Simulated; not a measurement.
# Optical response of GaN, part 2 of 2

Aim: the dielectric function of GaN, and the optical constants that follow from it. The cell comes from an older database entry, whose edges can differ from later determinations, mostly by under a per cent.

DFT, PBE, plane-wave PAW, default files, scalar-relativistic, independent-particle optical response without local fields.

So far. Step 2 (Ground state and bands): There is a gap, 1.96 eV on the path, so no carriers' term is needed. The cell is left with a pressure of 7.3 GPa and forces up to 0.14 eV/Å, as it stands unrelaxed at this level.

The database entry behind the starting cell differs from later determinations by our own check (about 0.3 % short, ideal inner coordinate), so it need not match the best structure at ambient conditions.

### 3. Spectrum (continued)

The Im ε has structure finer than the step of the table below, so its rows give means over 1 eV, whole bins alone (the curve runs from 0 to 20 eV). Peaks (eV: height): E ∥ x or y 6.6: 8.33, 7.8: 9.03, 9.1: 7.44, 11.0: 7.56; E ∥ z 5.8: 9.70, 7.8: 8.80, 9.8: 6.80, 10.8: 11.1, 11.5: 9.20.

The Im ε by photon energy; means over each step:

```tsv
photon energy (eV)	E ∥ x or y	E ∥ z
1	0	0
2	0.425	0.388
3	1.27	1.38
4	1.53	1.74
5	2.46	2.42
6	6.14	7.96
7	6.85	7.15
8	7.67	6.69
9	6.16	4.11
10	5.10	4.92
11	6.53	8.55
12	5.14	5.01
13	2.38	1.99
14	1.81	1.66
15	1.23	1.52
16	0.854	0.935
17	0.821	0.653
18	0.702	0.638
19	0.631	0.591
```

Table of Re ε by photon energy:

```tsv
photon energy (eV)	E ∥ x or y	E ∥ z
0	5.88	6.00
1	6.03	6.15
2	7.05	7.16
3	6.63	6.88
4	6.87	7.06
5	8.23	8.28
6	6.66	6.87
7	3.81	3.66
8	2.53	0.0371
9	2.42	2.74
10	-0.185	1.22
11	0.730	-1.19
12	-3.03	-4.60
13	-2.17	-2.19
14	-1.43	-1.24
15	-1.13	-1.03
16	-0.752	-0.912
17	-0.391	-0.508
18	-0.157	-0.0955
19	-0.0962	0.0297
20	0.0797	0.125
```

The reflectivity at normal incidence has structure finer than the step of the table below, so its rows give means over 0.5 eV, whole bins alone (the curve runs from 0 to 20 eV). Peaks (eV: height): E ∥ x or y 6.60: 32.8, 8.20: 36.5, 9.75: 34.6, 12.70: 54.3, 17.25: 33.1; E ∥ z 5.80: 36.4, 8.00: 37.8, 9.80: 32.1, 10.90: 43.2, 12.00: 60.3, 16.20: 46.7.

The reflectivity at normal incidence by photon energy; means over each step:

```tsv
photon energy (eV)	E ∥ x or y (%)	E ∥ z (%)
0.5	17.4	17.8
1.0	17.8	18.1
1.5	18.5	18.8
2.0	20.2	20.6
2.5	20.2	20.9
3.0	20.0	20.7
3.5	20.1	20.9
4.0	20.8	21.4
4.5	22.0	22.6
5.0	24.5	24.7
5.5	29.4	30.3
6.0	28.4	34.8
6.5	31.2	31.6
7.0	28.6	30.2
7.5	28.5	30.3
8.0	35.3	36.3
8.5	29.0	25.2
9.0	30.7	19.5
9.5	32.4	26.0
10.0	31.0	25.2
10.5	23.9	27.5
11.0	33.7	41.0
11.5	41.2	45.9
12.0	48.2	59.6
12.5	52.0	57.0
13.0	50.1	52.3
13.5	45.4	44.9
14.0	42.8	40.9
14.5	45.4	37.3
15.0	44.6	38.1
15.5	42.7	43.4
16.0	41.5	44.6
16.5	32.6	41.3
17.0	28.3	37.4
17.5	28.6	29.5
18.0	23.5	22.0
18.5	21.3	20.8
19.0	21.7	17.8
19.5	18.9	14.6
```

Values under 1 per cm are given as 1. Table of absorption coefficient by photon energy:

```tsv
photon energy (eV)	E ∥ x or y (1/cm)	E ∥ z (1/cm)
0.00	1	1
1.00	1	1
2.00	11768	5598
3.00	75675	80683
4.00	1.2e5	1.3e5
5.00	1.9e5	2.0e5
6.00	6.5e5	9.3e5
7.00	9.6e5	1.1e6
8.00	1.5e6	1.6e6
9.00	1.5e6	8.7e5
10.00	1.6e6	1.3e6
11.00	2.1e6	2.4e6
12.00	2.6e6	2.8e6
13.00	2.1e6	2.1e6
14.00	2.0e6	1.8e6
15.00	1.8e6	1.9e6
16.00	1.6e6	1.7e6
17.00	1.5e6	1.4e6
18.00	1.2e6	1.1e6
19.00	1.2e6	1.0e6
20.00	9.5e5	9.9e5
```

Table of loss function −Im 1/ε at q → 0 by energy loss; read off at these points:

```tsv
energy loss (eV)	E ∥ x or y	E ∥ z
1.50	0	0
2.00	0.00619	0.00288
2.50	0.0230	0.0220
3.00	0.0282	0.0284
3.50	0.0303	0.0315
4.00	0.0307	0.0327
4.50	0.0302	0.0326
5.00	0.0297	0.0313
5.50	0.0399	0.0281
6.00	0.0747	0.0696
6.50	0.0701	0.0974
7.00	0.115	0.110
7.50	0.0954	0.117
8.00	0.106	0.129
8.50	0.183	0.258
9.00	0.122	0.175
9.50	0.156	0.149
10.00	0.203	0.217
10.50	0.195	0.0875
11.00	0.131	0.120
11.50	0.141	0.104
12.00	0.146	0.108
12.50	0.165	0.160
13.00	0.230	0.226
13.50	0.292	0.324
14.00	0.335	0.387
14.50	0.356	0.452
15.00	0.440	0.432
15.50	0.539	0.467
16.00	0.661	0.547
16.50	1.03	0.802
16.65	1.14	0.906
17.00	0.882	0.939
17.50	1.27	1.61
18.00	1.32	1.47
18.50	1.45	1.57
19.00	1.54	1.66
19.35	1.77	1.77
19.50	1.84	1.64
20.00	1.89	1.63
```

From ε follow the optical constants at some laser and lamp lines:

```tsv
wavelength (nm)	n xy	k xy	R (%) xy	1/α xy	n z	k z	R (%) z	1/α z
1550	2.44	0.000	17.6	over 1 mm	2.47	0.000	17.9	over 1 mm
633	2.64	0.035	20.3	1.4 µm	2.65	0.013	20.5	3.9 µm
532	2.63	0.181	20.3	234 nm	2.68	0.177	21.0	239 nm
450	2.59	0.233	20.0	154 nm	2.65	0.243	20.7	147 nm
365	2.59	0.267	20.1	109 nm	2.64	0.292	20.8	100 nm
308	2.64	0.289	20.8	85 nm	2.68	0.324	21.4	76 nm
248	2.89	0.371	24.3	53 nm	2.90	0.398	24.6	50 nm
```

Rows near the edge hang on the gap, which this functional as a rule makes too small, and phonon-assisted absorption is left out.

Through 1 µm of it, D65 light comes out red, dark (x = 0.651, y = 0.341; 6 % transmitted). A larger true gap would move the edge to shorter wavelengths and change the colour.

At 1064 nm the birefringence n(z) − n(x) is +0.025: the crystal is uniaxial positive at this level.

The f-sum over the summed bands holds 16.0 of the cell's 36 electrons outside the frozen cores, 24 of which lie in bands more than 12 eV below the Fermi level, whose transitions come at higher energies. Up to 20 eV the strength has a mean oscillator energy of 8.6 eV, close to the main peak.

### 4. Outcome

| Quantity | Value |
| --- | --- |
| gap on the path | 1.96 eV |
| least direct gap on the path | 1.96 eV |
| electronic dielectric constant ε∞, mean over x, y and z (by symmetry where fewer were run) (independent particles) | 5.92 |
| absorption onset, first axis (α over 10⁴ cm⁻¹, or the direct gap if that lies higher) | 1.98 eV |
| main peak of Im epsilon, first axis | 7.87 eV |
| photocurrent from vertical transitions in a film 500 nm thick on a perfect mirror (two passes), AM1.5G, no front reflection, all carriers collected | 14.5 mA/cm² |

**Reading.** At this level (PBE, independent particles) GaN has a mean ε∞ = 5.92 and n = 2.44 at 1550 nm (E ∥ x); absorption sets in near 2.0 eV, and Im ε peaks at 7.9 eV (E ∥ x). The gap on the path is direct, 1.96 eV. The absorption coefficient passes 10⁴ cm⁻¹ at 1.98 eV, inside the visible range. Distinct maxima of Im ε, read by a parabola through the highest points, lie at 6.59 eV (8.3), 7.87 eV (9.1), 9.04 eV (7.4) and 10.98 eV (7.6) for E ∥ x or y. The static values by axis are 5.88 (xy), 6.00 (z). The f-sum over the summed bands holds 16.0 of the cell's 36 electrons outside the frozen cores, 24 of which lie in bands more than 12 eV below the Fermi level, whose transitions come at higher energies. Up to 20 eV the strength has a mean oscillator energy of 8.6 eV, close to the main peak. Through 1 µm of it, D65 light comes out red, dark (x = 0.651, y = 0.341; 6 % transmitted). A larger true gap would move the edge to shorter wavelengths and change the colour. At 1064 nm the birefringence n(z) − n(x) is +0.025: the crystal is uniaxial positive at this level. Excitons and phonon-assisted transitions are missing, and so are local fields; PBE gaps are as a rule too small, which pulls the onset down and ε∞ up. In the base run ε includes the program's bounded estimate of what the bands above those summed add.

Measured cost of this study's runs, whether or not they are used above (PBE, GaN, 4 atoms, k-mesh 8×8×5, cutoff 420 eV), all on 4 threads of Arm Neoverse V2, shared host:

| run | dense mesh | wall time |
| --- | --- | --- |
| SCF and bands | – | 1.6 s |
| SCF and optical response | 12×12×6 | 35 s |

[Logs are printed without paths, hosts, clocks, repeated set-up lines and the standing remarks that a program may print on its own settings, such as how far it seeks lower states.]

[Hosts, paths, dates, database ids (printed as entryN), source tags and the programs' standing remarks are cut or masked in the printed files.]
